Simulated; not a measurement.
# CaC2 (C2/m): the host for defect calculations

Aim: the runs on the perfect crystal CaC2 (C2/m) that a defect calculation needs first.

Program: an electronic-structure code. Level of theory: plane-wave PAW DFT, PBEsol; single point of the host's primitive cell on a dense mesh, in the first sound run; inputs show where later runs differ. Results are calculated unless marked as measured.

## Step 1: The structure

It takes space group C2/m (No. 12, monoclinic). Conventional cell: a = 7.071 Å, b = 3.778 Å, c = 7.345 Å, α = 90.00°, β = 106.87°, γ = 90.00°. Nearest to Ca lie 9 C at 2.54 to 2.89 Å. Nearest to C lie 1 C at 1.26 Å and 4 Ca at 2.58 to 2.73 Å. Nearest to C lie 1 C at 1.26 Å and 5 Ca at 2.54 to 2.89 Å. Farther neighbours are not listed.

## Step 2: Primitive cell on a dense mesh

A dense mesh gives the host's converged energy, against which the supercell's sampling is tested.

Input file dense/input.yaml:

```yaml
crystal:
  lattice:
    - [3.5354042139, -1.8888278909, 0.001531134]
    - [3.5354042139, 1.8888278909, 0.001531134]
    - [-2.134912464, 0.0, 7.0281280604]
  atoms:
    - { symbol: Ca, position: [0.7992875484, 0.7992875484, 0.7533820612] }
    - { symbol: Ca, position: [0.2007124516, 0.2007124516, 0.2466179388] }
    - { symbol: C, position: [0.0802550181, 0.0802550181, 0.5653837731] }
    - { symbol: C, position: [0.9197449819, 0.9197449819, 0.4346162269] }
    - { symbol: C, position: [0.4508750208, 0.4508750208, 0.058982712] }
    - { symbol: C, position: [0.5491249792, 0.5491249792, 0.941017288] }
basis:
  ecutwfc: 420
  xc_grid: 2
hamiltonian:
  xc: pbesol
kpoints:
  mp_grid: { grid: [8, 8, 4] }
scf:
  occupations: { method: fermi_dirac, width: 0.01 }
  max_iter: 80
```

Command:

```bash
> dft run input.yaml --threads 4 --pin off --max-ram 7536MiB --backend cpu --events-out ev --progress --plain --runs-dir out
```

Numbers of over 12 decimals in the logs are rounded to 6 here.

The program printed:

```text
Engine: dft, x86_64-unknown-linux-gnu
Pseudopotentials: kind: paw
Pseudopotential: Ca, paw, valence charge 10, recommended cutoff 420 eV (normal), Ca.paw
Pseudopotential: C, paw, valence charge 4, recommended cutoff 420 eV (normal), C.paw
Functional definition: PBEsol
  exchange = pbesol_x
  correlation = pbesol_c
Crystal: 6 atoms, lattice volume = 93.877 Å³
Basis set: ecut = 420 eV, 1837 PW (Γ), exchange–correlation on 54×54×100 points (8 copies of the dense FFT grid, shifted against one another)
Bands: 24, of which v1, the nominal top of the filled ones, is band 18 counted from 1 (17 counted from 0)
Symmetry: 4 space group operations
Space group: C2/m (ITA 12), of the structure as read, at distance tolerance 4.5e-5 Å
k-points: 78 of 256
Non-local potential: Ca, projectors of the file, l = 0: 3, l = 1: 2, l = 2: 2
Non-local potential: C, projectors of the file, l = 0: 2, l = 1: 2, l = 2: 1
PAW form: soft (Blöchl's): semilocal exchange-correlation on the pseudo side does not see the compensation charge
PAW frozen core: Ca, regenerated for the run's functional, and the local potential with it (the file was generated under x = pbe(κ = 0.804, μ = 0.219515), c = pbe(β = 0.066725))
PAW frozen core: C, regenerated for the run's functional, and the local potential with it (the file was generated under x = pbe(κ = 0.804, μ = 0.219515), c = pbe(β = 0.066725))
PAW one-centre angular grid: Ca, 110 points (default); XC on 64 Gauss nodes
PAW one-centre angular grid: C, 110 points (default); XC on 64 Gauss nodes
Initial density: superposition of atomic densities (neutral atoms: chi_scale 0, normalization atom), corrected by the library's trained network
Initial wavefunctions: pseudopotential atomic-orbital guess
Functional: x = pbesol(κ = 0.804, μ = 0.123457), c = pbesol(β = 0.046)
SCF iter   1: F=—  HF=-4573.822370 eV  |F-HF|=—  |Δ(HF+E_count)|=         —  Δρ=6.30e-3  dr2=4.42e-2  ethr=1.77e-3  ⟨swp⟩=9.2  Hψ=11082  notcnv=0
preconditioner: auto → Resta (q_TF=auto, 2.325 Å⁻¹)  ε∞=3.2  [insulator: Δε(μ)=1.977 eV  Ē_g=14.762 eV  σ=0.010 eV  W_gap=1.00  n_scr=24 (ndim 8)  ℏωp=21.7 eV  f_vac=0.000  D(μ)=0.00/eV (n_scr^D=0)  ε∞_Penn≈3.2]
SCF iter   2: F=—  HF=-4573.812339 eV  |F-HF|=—  |Δ(HF+E_count)|=   1.00e-2  Δρ=2.36e-3  dr2=5.90e-3  ethr=1.23e-4  ⟨swp⟩=2.0  Hψ=3417  notcnv=0  defer=130
SCF iter   3: F=—  HF=-4573.811983 eV  |F-HF|=—  |Δ(HF+E_count)|=   3.56e-4  Δρ=5.72e-4  dr2=3.02e-4  ethr=1.64e-5  ⟨swp⟩=2.0  Hψ=2730  notcnv=0  defer=52
automatic band count: iteration 3 solves 23 bands in place of 24: the levels show a gap, and the empty bands left out lie too high to hold charge; the band table lists the bands solved (type scf.n_extra_bands for more)
SCF iter   4: F=—  HF=-4573.812100 eV  |F-HF|=—  |Δ(HF+E_count)|=   1.17e-4  Δρ=1.01e-4  dr2=1.32e-5  ethr=8.39e-7  ⟨swp⟩=3.0  Hψ=3256  notcnv=0  defer=52
SCF iter   5: F=—  HF=-4573.812102 eV  |F-HF|=—  |Δ(HF+E_count)|=   2.07e-6  Δρ=3.09e-5  dr2=1.01e-6  ethr=3.68e-8  ⟨swp⟩=2.0  Hψ=2443  notcnv=0  defer=52
SCF iter   6: F=—  HF=-4573.812102 eV  |F-HF|=—  |Δ(HF+E_count)|=   2.38e-7  Δρ=9.36e-6  dr2=1.01e-7  ethr=2.78e-10  ⟨swp⟩=3.0  Hψ=4134  notcnv=0
SCF iter   7: F=-4573.812102 eV  HF=-4573.812102 eV  |F-HF|=1.77e-9  |Δ(HF+E_count)|=   3.02e-8  Δρ=2.44e-6  dr2=6.73e-9  ethr=2.78e-10  ⟨swp⟩=2.0  Hψ=3478  notcnv=0
SCF 1 converged in 7 iterations: F = -4573.812102 eV  dr2 = 6.73e-9
  greatest PAW one-centre occupation: 0.996 electrons in one spin orbital (limit 2), on the Ca atom at site 1 (counted from 0), in its partial waves of l = 0
SCF converged after 7 iterations
Free energy (F): -4573.812102 eV
Harris-Foulkes:  -4573.812102 eV  (|F-HF|=1.77e-9)
Internal energy: -4573.812102 eV  (E = F + TS)
E sigma→0 (E₀):  -4573.812102 eV
Fermi energy:    5.529857 eV
--- Per-component energies (eV) ---
  E_band       = -296.534397
  E_kinetic    = 901.450221
  E_local      = -1904.681038  (includes V_loc(G=0)·N_el)
  E_nonlocal   = 241.697673
  E_hartree    = 596.489764
  E_xc         = -459.075297
  E_vxc        = -573.243332  (∫ρ·V_xc dr)
  E_paw        = -2053.446313  (= ΣΔE_a)
  E_vpaw       = -154.737252  (= ΣTr[D̂ρ^β])
  E_aug_tail   = 0.000015  (compensation charges beyond the density's cutoff)
  E_ewald      = -1896.569120
  E_core_change = 0.321991  (= ΣΔE_core)
  E_smearing   = -0.000000  (= −TS)
  E_closure    = -0.000000  (closes the sum)
  Σ components = -4573.812102   (vs F -4573.812102, Δ=0.00e0)
```

Elapsed: 1.1 s, on 4 threads of Intel Xeon Platinum 8559C (Emerald Rapids), shared host; peak memory 0.46 GiB.

## Step 3: Self-consistent run

This step: plane-wave PAW DFT, PBEsol; single point of the defect-free supercell, a test of its k-points.

System of this step: CaC2 (C2/m). The cell holds 144 atoms: 48 Ca and 96 C. Cell: a = 15.111 Å, b = 12.025 Å, c = 14.690 Å, α = 104.8°, β = 90.0°, γ = 118.1°.

Input file pristine.sampling/input.yaml:

```yaml
crystal:
  lattice:
    - [0.0, -15.1106231269, 0.0]
    - [-10.6062126417, 5.6664836726, -0.0045934021]
    - [4.2698249281, 0.0, -14.0562561208]
  atoms:
    - { symbol: Ca, position: [0.0501781129, 0.1338083011, 0.1233089694] }
    - { symbol: Ca, position: [0.1998218871, 0.1995250323, 0.3766910306] }
    - { symbol: C, position: [0.2299362455, 0.2798299879, 0.2173081134] }
    - { symbol: C, position: [0.0200637545, 0.0535033454, 0.2826918866] }
    - { symbol: C, position: [0.1372812448, 0.0327499862, 0.470508644] }
    - { symbol: C, position: [0.1127187552, 0.3005833472, 0.029491356] }
    - { symbol: Ca, position: [0.0501781129, 0.1338083011, 0.6233089694] }
    - { symbol: Ca, position: [0.1998218871, 0.1995250323, 0.8766910306] }
    - { symbol: C, position: [0.2299362455, 0.2798299879, 0.7173081134] }
    - { symbol: C, position: [0.0200637545, 0.0535033454, 0.7826918866] }
    - { symbol: C, position: [0.1372812448, 0.0327499862, 0.970508644] }
    - { symbol: C, position: [0.1127187552, 0.3005833472, 0.529491356] }
    - { symbol: Ca, position: [0.0501781129, 0.4671416344, 0.1233089694] }
    - { symbol: Ca, position: [0.1998218871, 0.5328583656, 0.3766910306] }
    - { symbol: C, position: [0.2299362455, 0.6131633213, 0.2173081134] }
    - { symbol: C, position: [0.0200637545, 0.3868366787, 0.2826918866] }
    - { symbol: C, position: [0.1372812448, 0.3660833195, 0.470508644] }
    - { symbol: C, position: [0.1127187552, 0.6339166805, 0.029491356] }
    - { symbol: Ca, position: [0.0501781129, 0.4671416344, 0.6233089694] }
    - { symbol: Ca, position: [0.1998218871, 0.5328583656, 0.8766910306] }
    - { symbol: C, position: [0.2299362455, 0.6131633213, 0.7173081134] }
    - { symbol: C, position: [0.0200637545, 0.3868366787, 0.7826918866] }
    - { symbol: C, position: [0.1372812448, 0.3660833195, 0.970508644] }
    - { symbol: C, position: [0.1127187552, 0.6339166805, 0.529491356] }
    - { symbol: Ca, position: [0.0501781129, 0.8004749677, 0.1233089694] }
    - { symbol: Ca, position: [0.1998218871, 0.8661916989, 0.3766910306] }
    - { symbol: C, position: [0.2299362455, 0.9464966546, 0.2173081134] }
    - { symbol: C, position: [0.0200637545, 0.7201700121, 0.2826918866] }
    - { symbol: C, position: [0.1372812448, 0.6994166528, 0.470508644] }
    - { symbol: C, position: [0.1127187552, 0.9672500138, 0.029491356] }
[... 108 atom lines left out ...]
    - { symbol: Ca, position: [0.8001781129, 0.8004749677, 0.6233089694] }
    - { symbol: Ca, position: [0.9498218871, 0.8661916989, 0.8766910306] }
    - { symbol: C, position: [0.9799362455, 0.9464966546, 0.7173081134] }
    - { symbol: C, position: [0.7700637545, 0.7201700121, 0.7826918866] }
    - { symbol: C, position: [0.8872812448, 0.6994166528, 0.970508644] }
    - { symbol: C, position: [0.8627187552, 0.9672500138, 0.529491356] }
basis:
  ecutwfc: 420
  xc_grid: 2
hamiltonian:
  xc: pbesol
kpoints:
  mp_grid: { grid: [1, 1, 1] }
scf:
  occupations: { method: fermi_dirac, width: 0.01 }
  max_iter: 80
```

The program printed:

```text
[...]
Crystal: 144 atoms, lattice volume = 2253.043 Å³
Basis set: ecut = 420 eV, 44029 PW (Γ), exchange–correlation on 216×162×200 points (8 copies of the dense FFT grid, shifted against one another)
Bands: 576, of which v1, the nominal top of the filled ones, is band 432 counted from 1 (431 counted from 0)
Symmetry: 48 space group operations
[...]
k-points: 1
[...]
SCF iter   1: F=—  HF=-109771.552402 eV  |F-HF|=—  |Δ(HF+E_count)|=         —  Δρ=6.36e-3  dr2=1.07e0  ethr=1.77e-3  ⟨swp⟩=6.0  Hψ=2309  notcnv=0  defer=56
[...]
SCF iter   7: F=-109771.305992 eV  HF=-109771.305992 eV  |F-HF|=5.59e-9  |Δ(HF+E_count)|=   3.39e-8  Δρ=1.92e-6  dr2=9.45e-8  ethr=1.16e-10  ⟨swp⟩=3.0  Hψ=1046  notcnv=0
SCF 1 converged in 7 iterations: F = -109771.305992 eV  dr2 = 9.45e-8
[...]
SCF converged after 7 iterations
Free energy (F): -109771.305992 eV
[...]
Internal energy: -109771.305992 eV  (E = F + TS)
E sigma→0 (E₀):  -109771.305992 eV
Fermi energy:    5.504384 eV
[...]
```

It took 15 s on 4 threads; peak memory 3.2 GiB.

This step gave:

| Item | Value |
| --- | --- |
| energy over dense mesh | 0.001281 eV/atom |

(Continued in part 2 of 3.)

[Logs are printed without paths, hosts, clocks, repeated set-up lines and the standing remarks that a program may print on its own settings, such as how far it seeks lower states.]

[Hosts, paths, dates, database ids (printed as entryN), source tags and the programs' standing remarks are cut or masked in the printed files.]

[Runs of the host that timed out are not shown.]

[For some hosts the program warned that the k-mesh of the response run may be too coarse for force constants and the static dielectric constant; such warnings are not always shown.]
